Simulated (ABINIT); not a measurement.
## Excitons of Cu2O (Cuprite) on ever denser meshes

Aim: the absorption spectrum of Cu2O (Cuprite) with electron-hole interaction, and what each part of the kernel does.

Main program and level: ABINIT 10.8.3; LDA and many-body steps on it, plane waves.

The database entry behind the starting cell differs from later determinations by our own check (0.1 to 0.3 % short, probably kX units), so it need not match the best structure at ambient conditions.

### Step 1. The structure

The structure is cubic, space group Pn-3m (No. 224). Conventional cell: a = 4.260 Å, b = 4.260 Å, c = 4.260 Å, α = 90.00°, β = 90.00°, γ = 90.00°. Nearest to Cu lie 2 O at 1.84 Å. Nearest to O lie 4 Cu at 1.84 Å. Farther neighbours and most contacts between anions are not listed.

Coordinates:

```cif
data_structure
_symmetry_space_group_name_H-M 'Pn-3m:1'
_symmetry_Int_Tables_number 224
_cell_length_a 4.2600
_cell_length_b 4.2600
_cell_length_c 4.2600
_cell_angle_alpha 90.000
_cell_angle_beta 90.000
_cell_angle_gamma 90.000
_cell_volume 77.31
loop_
_atom_site_label
_atom_site_type_symbol
_atom_site_symmetry_multiplicity
_atom_site_Wyckoff_symbol
_atom_site_fract_x
_atom_site_fract_y
_atom_site_fract_z
_atom_site_occupancy
Cu1 Cu 4 b 0.25000 0.25000 0.25000 1
O1 O 2 a 0.00000 0.00000 0.00000 1
```

The cell and positions come from the Crystallography Open Database and are kept as given unless a step says otherwise.

### Step 2. Empty states on the mesh, 4×4×4 mesh, 147 bands

This step: ABINIT 10.8.3; DFT, LDA, plane waves, norm-conserving pseudopotentials.

The sums over transitions need many empty states on a uniform mesh; this step solves for them.

run.abi

```
acell 3*1.0 Angstrom
rprim 
  4.260000000000 0.000000000000 0.000000000000
  0.000000000000 4.260000000000 0.000000000000
  0.000000000000 0.000000000000 4.260000000000
ntypat 2
znucl 29 8
natom 6
typat 1 1 1 1 2 2
xred 
  0.250000000000 0.250000000000 0.250000000000
  0.250000000000 0.750000000000 0.750000000000
  0.750000000000 0.750000000000 0.250000000000
  0.750000000000 0.250000000000 0.750000000000
  0.000000000000 0.000000000000 0.000000000000
  0.500000000000 0.500000000000 0.500000000000
pp_dirpath "pseudos"
pseudos "Cu.upf, O.upf"
ecut 38
ngkpt 4 4 4
nshiftk 1
shiftk 0 0 0
kptopt 1
chksymbreak 0
iscf -2
irdden 1
istwfk *1
nband 147
nbdbuf 12
tolwfr 1e-09
nstep 60
prtvol 0
indata_prefix "in"
outdata_prefix "out"
tmpdata_prefix "tmp"
```

On the command line:

```
OMP_NUM_THREADS=1 mpirun -n 4 abinit run.abi > log
```

Numbers of over 12 decimals in the logs are rounded to 6 here.

What it wrote:

```text
.Version 10.8.3 of ABINIT. v10.8.2 released Aug 2026.

 Symmetries : space group Pn -3 m (#224); Bravais cP (primitive cubic)
[... echo of the input left out ...]
== DATASET  1 ==================================================================
-   mpi_nproc: 4, omp_nthreads: 1 (-1 if OMP is not activated)

--- !DatasetInfo
iteration_state: {dtset: 1, }
dimensions: {natom: 6, nkpt: 10, mband: 147, nsppol: 1, nspinor: 1, nspden: 1, mpw: 5904, }
cutoff_energies: {ecut:  38.0, pawecutdg:  -1.0, }
[...]
2.29238    2.32053    2.32053    2.32053    2.40815    2.40815    2.40815    2.50474
   2.50474    2.53461    2.53461    2.53461    2.58926    2.58940    2.59434    2.60146
   2.60167    2.60179    2.63073
 prteigrs : prtvol=0 or 1, do not print more k-points.

== END DATASET(S) ==============================================================
================================================================================

 -outvars: echo values of variables after computation  --------
            nband         147
             nkpt          10
          spgroup         224
 [... the other variables as echoed above ...]

 Calculation completed.
```

Elapsed: 68 s, on 4 MPI ranks of Arm Neoverse V2, shared host; peak memory 0.45 GiB.

Numbers from this step:

| Quantity | Value |
| --- | --- |
| gap | 0.5080 eV |
| k of the valence top | 0, 0, 0 |
| k of the conduction bottom | 0, 0, 0 |
| least direct gap | 0.5080 eV |
| k points computed | 10 |
| lowest point of the top converged band, above the valence top | 56.9654 eV |

On this mesh the gap is 0.508 eV.

The density comes from a self-consistent run that is not shown.

### Step 3. Screening, 4×4×4 mesh, 135 bands, screening to 130.6 eV

The RPA dielectric matrix is built and inverted for each q.

This step: RPA screening on LDA, plane waves, norm-conserving pseudopotentials.

Changes to run.abi since step 2:

```diff
@@ -24,10 +24,11 @@
 chksymbreak 0
-iscf -2
-irdden 1
 istwfk *1
-nband 147
-nbdbuf 12
-tolwfr 1e-09
-nstep 60
-prtvol 0
+occopt 1
+irdwfk 1
+optdriver 3
+nband 135
+ecuteps 4.8
+inclvkb 2
+awtr 1
+symchi 1
 indata_prefix "in"
```

What it wrote:

```text
.Version 10.8.3 of ABINIT. v10.8.2 released Aug 2026.

 Symmetries : space group Pn -3 m (#224); Bravais cP (primitive cubic)
[... echo of the input left out ...]
== DATASET  1 ==================================================================
-   mpi_nproc: 4, omp_nthreads: 1 (-1 if OMP is not activated)

--- !DatasetInfo
iteration_state: {dtset: 1, }
dimensions: {natom: 6, nkpt: 10, mband: 135, nsppol: 1, nspinor: 1, nspden: 1, mpw: 5904, }
cutoff_energies: {ecut:  38.0, pawecutdg:  -1.0, }
[...]
--------------------------------------------------------------------------------
[... chi0 elements left out ...]
 For q-point:  0.000010 0.000020 0.000030
  dielectric constant =  11.4024
  dielectric constant without local fields =  12.0547

  Average fulfillment of the sum rule on Im[epsilon] for q-point    1 :     30.08  [%]
[... wings left out ...]
  q-point number  2        q = ( 0.250000, 0.000000, 0.000000) [r.l.u.]
--------------------------------------------------------------------------------
[... chi0 elements left out ...]
  Average fulfillment of the sum rule on Im[epsilon] for q-point    2 :     37.60  [%]

 [... 8 further q-points ...]
```

The job ended after 2.7 min (4 MPI ranks; peak memory 1.8 GiB; 11 min of CPU time).

Numbers from this step:

| Item | Value |
| --- | --- |
| ε∞ with local fields, on this mesh, along the program's q direction | 11.40 |
| the same without local fields | 12.05 |
| plasma frequency | 39.62 eV |
| plane waves in the screening matrix | 251 |

Local fields lower ε∞ by 5 %.

### Step 4. Self-energy, 4×4×4 mesh, 135 bands, screening to 130.6 eV

The self-energy is evaluated for the states that the input lists, and the levels follow from it, in one-shot runs by the linearised quasiparticle equation.

This step: G0W0 on LDA, plane waves, norm-conserving pseudopotentials.

Changes to run.abi since step 3:

```diff
@@ -27,8 +27,15 @@
 irdwfk 1
-optdriver 3
+optdriver 4
 nband 135
+gwcalctyp 0
+ecutsigx 38
+symsigma 1
+nkptgw 1
+kptgw 
+  0.0000000000 0.0000000000 0.0000000000
+bdgw 
+  42 47
 ecuteps 4.8
-inclvkb 2
-awtr 1
-symchi 1
+irdscr 1
+ppmodel 1
 indata_prefix "in"
```

What it wrote:

```text
.Version 10.8.3 of ABINIT. v10.8.2 released Aug 2026.

 Symmetries : space group Pn -3 m (#224); Bravais cP (primitive cubic)
[... echo of the input left out ...]
== DATASET  1 ==================================================================
-   mpi_nproc: 4, omp_nthreads: 1 (-1 if OMP is not activated)

--- !DatasetInfo
iteration_state: {dtset: 1, }
dimensions: {natom: 6, nkpt: 10, mband: 135, nsppol: 1, nspinor: 1, nspden: 1, mpw: 5904, }
cutoff_energies: {ecut:  38.0, pawecutdg:  -1.0, }
[...]
45   6.232 -27.936 -25.506  -1.142   0.755  -0.324 -26.963   0.973   7.206
       46   6.919 -10.402  -6.506  -3.388   0.821  -0.218  -9.985   0.417   7.336
       47   6.919 -10.402  -6.506  -3.388   0.821  -0.218  -9.985   0.417   7.336

== END DATASET(S) ==============================================================
================================================================================

 -outvars: echo values of variables after computation  --------
           etotal      0.0000000000E+00
            nband         135
             nkpt          10
          spgroup         224
 [... the other variables as echoed above ...]

 Calculation completed.
```

It took 8.7 s on 4 MPI ranks; peak memory 1.6 GiB.

This step gave:

```yaml
g0w0_gap_on_the_points_computed: 1.361 eV
starting_gap_on_the_mesh: 0.5080 eV
k_of_the_valence_top: 0, 0, 0
k_of_the_conduction_bottom: 0, 0, 0
least_direct_g0w0_gap_on_the_computed_points: 1.361 eV
```

The gap on the mesh goes from 0.51 eV to 1.36 eV, a correction of +0.85 eV.

The gap opens by 0.853 eV; the next steps shift the empty bands rigidly by 0.853 eV.

### Step 5. Excitons

Light makes an electron and a hole together. The Bethe-Salpeter equation adds their screened attraction and their exchange, in a window of bands around the gap.

This step: Bethe-Salpeter equation on LDA with a scissors shift, plane waves, norm-conserving pseudopotentials.

Changes to run.abi since step 4:

```diff
@@ -27,15 +27,17 @@
 irdwfk 1
-optdriver 4
-nband 135
-gwcalctyp 0
-ecutsigx 38
-symsigma 1
-nkptgw 1
-kptgw 
-  0.0000000000 0.0000000000 0.0000000000
-bdgw 
-  42 47
-ecuteps 4.8
+optdriver 99
+bs_calctype 1
+mbpt_sciss 0.853 eV
+bs_loband 31
+nband 47
+bs_exchange_term 1
+bs_coulomb_term 11
+bs_coupling 0
+bs_algorithm 1
+bs_freq_mesh 0 4 0.05 eV
+zcut 0.1 eV
+ecuteps 3
+ecutwfn 19
+inclvkb 2
 irdscr 1
-ppmodel 1
 indata_prefix "in"
```

What it wrote:

```text
.Version 10.8.3 of ABINIT. v10.8.2 released Aug 2026.

 Symmetries : space group Pn -3 m (#224); Bravais cP (primitive cubic)
[... echo of the input left out ...]
== DATASET  1 ==================================================================
-   mpi_nproc: 4, omp_nthreads: 1 (-1 if OMP is not activated)

--- !DatasetInfo
iteration_state: {dtset: 1, }
dimensions: {natom: 6, nkpt: 10, mband: 47, nsppol: 1, nspinor: 1, nspden: 1, mpw: 2103, }
cutoff_energies: {ecut:  19.0, pawecutdg:  -1.0, }
electrons: {nelect:   8.80000000E+01, charge:   0.00000000E+00, occopt:   1.00000000E+00, tsmear:   1.00000000E-02, }

 Exciton: Calculation of dielectric properties by solving the Bethe-Salpeter equation
 in frequency domain and reciprocal space on a transitions basis set.
 Based on a program developed by L. Reining, V. Olevano, F. Sottile,
 S. Albrecht, and G. Onida. Incorporated in ABINIT by M. Giantomassi.

.Using double precision arithmetic ; gwpc =  8

[... cell and pseudopotentials left out ...]
--------------------------------------------------------------------------------

 ==== K-mesh for the wavefunctions ====
 Number of points in the irreducible wedge :    10
[... list of points left out ...]
 Together with 48 symmetry operations and time-reversal symmetry
 yields    64 points in the full Brillouin Zone.

 ==== Q-mesh for the screening function ====
 Number of points in the irreducible wedge :    10
[... list of points left out ...]
 Together with 48 symmetry operations and time-reversal symmetry
 yields    64 points in the full Brillouin Zone.

 vcoul_init : cutoff-mode = AUXILIARY_FUNCTION
 q-points for optical limit:   1
     1)      0.000010    0.000020    0.000030
 setmesh: FFT mesh size selected  =    24x   24x   24
          total number of points  =        13824

 ==== Fundamental parameters for the solution of the Bethe-Salpeter equation: ====
 Algorithm: Direct diagonalization.
 Dimension of the v, W matrices,  npweps  = 123
 Cutoff for the wavefunctions,    npwwfn  = 2103
 Number of k-points in the IBZ,   nkibz   = 10
 Highest empty band included,     nband   = 47
 === Spin UP ===
 Number of resonant transitions          2688
 Lowest occupied state                   31
 Highest occupied state                  44
 Lowest unoccupied state                 45
 Highest unoccupied state                47
 Minimum frequency [eV]           Emin    =   0.00
 Maximum frequency [eV]           Emax    =   4.00
 Frequency step [eV]              dE      =   0.05
 Lorentzian broadening [eV]       eta     =   0.10
 RPA L0 with KS energies and KS wavefunctions
 Scissors operator energy [eV] =          0.85
 Local fields effects (v term) included
 Excitonic effects (W term) included
 Full W_GG' included
 W is read from an external SCR file
 Resonant-only calculation (Hermitian case)

 Calculating epsilon_Macro(q-->0,w), along the following directions:
 q = (  1.281234  0.000000  0.000000) [r.l.u.]
 q = (  0.000000  1.281234  0.000000) [r.l.u.]
 q = (  0.000000  0.000000  1.281234) [r.l.u.]
 q = (  1.281234  0.000000  0.000000) [r.l.u.]
 q = (  0.000000  1.281234  0.000000) [r.l.u.]
 q = (  0.000000  0.000000  1.281234) [r.l.u.]
 Number of electrons calculated from density =   87.2543; Expected =   88.0000
 average of density, n =  0.167248
 r_s =    1.1259
 omega_plasma =   39.4490 [eV]

. Writing resonant excitonic Hamiltonian on file out_BSR; file size=   0.05 [Gb].
 Direct diagonalization of the resonant excitonic Hamiltonian, Matrix size= 2688
. Using LAPACK sequential version.
 Excitonic eigenvalues in eV up to n=   32
   1.16647   1.16651   1.16653   1.83811   1.83813   1.83814   1.83954   1.83969
   1.83989   1.84035   1.84039   1.84048   1.84080   1.84087   1.84088   1.84218
   1.84223   1.84224   1.86008   1.86008   1.86008   2.38193   2.38199   2.38230
   2.38362   2.38390   2.38393   2.38924   2.38927   2.39003   2.39154   2.39175

 First excitonic eigenvalue=    1.17 [eV]
 Last  excitonic eigenvalue=    7.07 [eV]

 GW  direct gap       1.36  0.00 [eV]
 EXC direct gap       1.17  0.00 [eV]
 EXC binding energy   0.19  0.00 [eV]

 Excitonic eigenvalues up to the GW energy gap [eV]
  1 (  1.17  0.00)
  2 (  1.17  0.00)
  3 (  1.17  0.00)

 Macroscopic dielectric function:
 omega [eV] <KS_RPA_nlf>  <GW_RPA_nlf>  <BSE>
   0.0000   9.3930   0.0000   6.9867   0.0000   7.8514   0.0000
   0.0500   9.3995   0.0268   6.9884   0.0069   7.8540   0.0105
   0.1000   9.4192   0.0540   6.9936   0.0139   7.8618   0.0211
   0.1500   9.4524   0.0821   7.0022   0.0210   7.8749   0.0318
   0.2000   9.4996   0.1117   7.0144   0.0281   7.8934   0.0428
   0.2500   9.5616   0.1433   7.0301   0.0354   7.9174   0.0540
   0.3000   9.6395   0.1776   7.0496   0.0429   7.9470   0.0656
   0.3500   9.7349   0.2156   7.0728   0.0506   7.9824   0.0777
   0.4000   9.8495   0.2583   7.0999   0.0586   8.0240   0.0904
   0.4500   9.9858   0.3072   7.1310   0.0670   8.0720   0.1037

 Writing KS-RPA macroscopic dielectric function without local fields to file: out_RPA_NLF_MDF
 Writing GW-RPA macroscopic dielectric function without local fields to file: out_GW_NLF_MDF
 Writing EXC Macroscopic dielectric function to file: out_EXC_MDF

== END DATASET(S) ==============================================================
================================================================================

 -outvars: echo values of variables after computation  --------
           etotal      0.0000000000E+00
            nband          47
             nkpt          10
          spgroup         224
 [... the other variables as echoed above ...]

 Calculation completed.
```

Wall time 3.6 min (4 MPI ranks); peak memory 0.64 GiB.

This step gave:

- direct gap of the transition levels: 1.361 eV
- transitions in the window: 2688
- first strong exciton (over a fiftieth of the strongest listed): 1.838 eV
- lowest state: 1.166 eV
- binding of the lowest state below the direct gap: 0.1945 eV
- Coulomb term of one mesh cell: 0.2105 eV

The binding is 0.92 times the screened Coulomb term of one mesh cell (0.21 eV), so it is not shown settled.

The lowest state lies at 1.166 eV, 0.195 eV under the direct gap.

Lines within 3 meV are set at the lowest of them. Lines of the exciton spectrum (strongest = 100):

```csv
position (eV),lines merged,"oscillator strength, relative"
1.167,3,0.0
1.838,13,100
```

Mean over the three Cartesian directions of q; broadening 0.1 eV; transition window only. Limits: finite bands, cutoff and mesh; d shell near the gap, gap tends to lie low; exciton not shown settled in the k mesh. The ε₂ by photon energy; read off at these points:

| photon energy (eV) | BSE | no electron-hole interaction | Kohn-Sham, no shift |
| --- | --- | --- | --- |
| 0.00 | 0 | 0 | 0 |
| 0.10 | 0.0211 | 0.0139 | 0.054 |
| 0.20 | 0.0428 | 0.0281 | 0.112 |
| 0.30 | 0.0656 | 0.0429 | 0.178 |
| 0.45 | 0.104 | 0.067 | 0.307 |
| 0.55 | 0.133 | 0.0849 | 0.432 |
| 0.65 | 0.167 | 0.105 | 0.616 |
| 0.75 | 0.208 | 0.128 | 0.914 |
| 0.85 | 0.258 | 0.155 | 1.46 |
| 0.95 | 0.321 | 0.188 | 2.65 |
| 1.05 | 0.406 | 0.228 | 5.87 |
| 1.15 | 0.523 | 0.280 | 14.9 |
| 1.30 | 0.816 | 0.391 | 8.53 |
| 1.40 | 1.17 | 0.505 | 3.67 |
| 1.50 | 1.85 | 0.679 | 2.09 |
| 1.60 | 3.32 | 0.966 | 1.51 |
| 1.70 | 7.40 | 1.50 | 1.32 |
| 1.80 | 18.5 | 2.65 | 1.35 |
| 1.85 | 20.9 | 3.79 | 1.43 |
| 1.90 | 15.5 | 5.76 | 1.59 |
| 2.05 | 4.26 | 17.8 | 2.79 |
| 2.15 | 2.51 | 8.82 | 5.38 |
| 2.25 | 1.88 | 3.78 | 12.1 |
| 2.35 | 1.75 | 2.15 | 10.4 |
| 2.45 | 1.87 | 1.55 | 6.94 |
| 2.55 | 2.35 | 1.35 | 9.21 |
| 2.65 | 3.58 | 1.37 | 15.0 |
| 2.80 | 9.68 | 1.85 | 17.4 |
| 2.90 | 18.1 | 2.77 | 13.0 |
| 3.00 | 11.5 | 5.27 | 8.66 |
| 3.10 | 10.5 | 11.9 | 5.77 |
| 3.20 | 15.4 | 10.7 | 5.22 |
| 3.30 | 18.3 | 6.97 | 7.89 |
| 3.40 | 14.7 | 9.09 | 10.3 |
| 3.50 | 10.8 | 14.9 | 9.36 |
| 3.65 | 6.97 | 17.5 | 14.4 |
| 3.75 | 5.27 | 13.2 | 14.9 |
| 3.85 | 6.05 | 8.80 | 11.5 |
| 3.95 | 9.79 | 5.84 | 10.7 |

### Step 6. Model screening

Changes to run.abi since step 5:

```diff
@@ -30,6 +30,6 @@
 mbpt_sciss 0.853 eV
-bs_loband 31
-nband 47
+bs_loband 42
+nband 45
 bs_exchange_term 1
-bs_coulomb_term 11
+bs_coulomb_term 21
 bs_coupling 0
@@ -41,3 +41,4 @@
 inclvkb 2
-irdscr 1
+mdf_epsinf 11.4
+irdden 1
 indata_prefix "in"
```

What it wrote:

```text
.Version 10.8.3 of ABINIT. v10.8.2 released Aug 2026.

 Symmetries : space group Pn -3 m (#224); Bravais cP (primitive cubic)
[... echo of the input left out ...]
== DATASET  1 ==================================================================
-   mpi_nproc: 4, omp_nthreads: 1 (-1 if OMP is not activated)

--- !DatasetInfo
iteration_state: {dtset: 1, }
dimensions: {natom: 6, nkpt: 10, mband: 45, nsppol: 1, nspinor: 1, nspden: 1, mpw: 2103, }
cutoff_energies: {ecut:  19.0, pawecutdg:  -1.0, }
electrons: {nelect:   8.80000000E+01, charge:   0.00000000E+00, occopt:   1.00000000E+00, tsmear:   1.00000000E-02, }

 Exciton: Calculation of dielectric properties by solving the Bethe-Salpeter equation
 in frequency domain and reciprocal space on a transitions basis set.
 Based on a program developed by L. Reining, V. Olevano, F. Sottile,
 S. Albrecht, and G. Onida. Incorporated in ABINIT by M. Giantomassi.

.Using double precision arithmetic ; gwpc =  8

[... cell and pseudopotentials left out ...]
--------------------------------------------------------------------------------

 ==== K-mesh for the wavefunctions ====
 Number of points in the irreducible wedge :    10
[... list of points left out ...]
 Together with 48 symmetry operations and time-reversal symmetry
 yields    64 points in the full Brillouin Zone.

 ==== Q-mesh for the screening function ====
 Number of points in the irreducible wedge :    10
[... list of points left out ...]
 Together with 48 symmetry operations and time-reversal symmetry
 yields    64 points in the full Brillouin Zone.

 vcoul_init : cutoff-mode = AUXILIARY_FUNCTION
 q-points for optical limit:   1
     1)      0.000010    0.000020    0.000030
 setmesh: FFT mesh size selected  =    24x   24x   24
[...]
q = (  0.000000  0.000000  1.281234) [r.l.u.]
 Number of electrons calculated from density =   87.2543; Expected =   88.0000
 average of density, n =  0.167248
 r_s =    1.1259
 omega_plasma =   39.4490 [eV]

. Writing resonant excitonic Hamiltonian on file out_BSR; file size=   0.00 [Gb].
 Direct diagonalization of the resonant excitonic Hamiltonian, Matrix size= 192
. Using LAPACK sequential version.
 Excitonic eigenvalues in eV up to n=   32
   1.17288   1.17291   1.17314   1.84095   1.84096   1.84105   1.84218   1.84227
   1.84229   1.85526   1.85527   1.85531   1.86679   1.86694   1.86781   2.38223
   2.38226   2.38242   2.38440   2.38458   2.38460   2.38787   2.38788   2.38988
   2.41165   2.41187   2.41230   2.65091   2.65100   2.65106   2.65657   2.65659

 First excitonic eigenvalue=    1.17 [eV]
 Last  excitonic eigenvalue=    4.09 [eV]

 GW  direct gap       1.36  0.00 [eV]
 EXC direct gap       1.17  0.00 [eV]
 EXC binding energy   0.19  0.00 [eV]

 Excitonic eigenvalues up to the GW energy gap [eV]
  1 (  1.17  0.00)
  2 (  1.17  0.00)
  3 (  1.17  0.00)

 Macroscopic dielectric function:
 omega [eV] <KS_RPA_nlf>  <GW_RPA_nlf>  <BSE>
   0.0000   1.7619   0.0000   1.5859   0.0000   1.6275   0.0000
   0.0500   1.7621   0.0010   1.5860   0.0004   1.6277   0.0005
   0.1000   1.7628   0.0019   1.5863   0.0009   1.6281   0.0011
[...]
0.4000   1.7775   0.0080   1.5929   0.0035   1.6362   0.0044
   0.4500   1.7818   0.0092   1.5947   0.0040   1.6385   0.0050

 Writing KS-RPA macroscopic dielectric function without local fields to file: out_RPA_NLF_MDF
 Writing GW-RPA macroscopic dielectric function without local fields to file: out_GW_NLF_MDF
 Writing EXC Macroscopic dielectric function to file: out_EXC_MDF

== END DATASET(S) ==============================================================
================================================================================

 -outvars: echo values of variables after computation  --------
           etotal      0.0000000000E+00
            nband          45
             nkpt          10
          spgroup         224
 [... the other variables as echoed above ...]

 Calculation completed.
```

It took 4.5 s on 4 MPI ranks; peak memory 0.53 GiB; 18 s of CPU time.

Numbers from this step:

```yaml
direct_gap_of_the_transition_levels: 1.361 eV
transitions_in_the_window: 192
first_strong_exciton_over_a_fiftieth_of_the_strongest_listed: 1.841 eV
lowest_state: 1.173 eV
binding_of_the_lowest_state_below_the_direct_gap: 0.1881 eV
coulomb_term_of_one_mesh_cell: 0.2105 eV
```

The binding is 0.89 times the screened Coulomb term of one mesh cell (0.21 eV), so it is not shown settled.

The lowest state lies at 1.173 eV, 0.188 eV under the direct gap.

[end of part 1 of 3]

[Paths, hosts, dates, memory and timing lines, banners, echoed tables and standing remarks are left out of the program output.]

[Logs are printed without paths, hosts, clocks, repeated set-up lines and the standing remarks that a program may print on its own settings, such as how far it seeks lower states.]

[Runs of the session that timed out or met a known fault of the program may be left out.]

[Hosts, paths, dates, database ids (printed as entryN), source tags and the programs' standing remarks are cut or masked in the printed files.]

[G0W0 gaps are taken among the corrected bands and points alone; a level outside them can change the order at an edge.]

[Where the unnamed code stands beside ABINIT at settings called matched, ABINIT's density can come from a denser mesh and the files from another edition; pairs whose starting gaps differed by over 0.03 eV were left out, so agreement reads better than it is.]
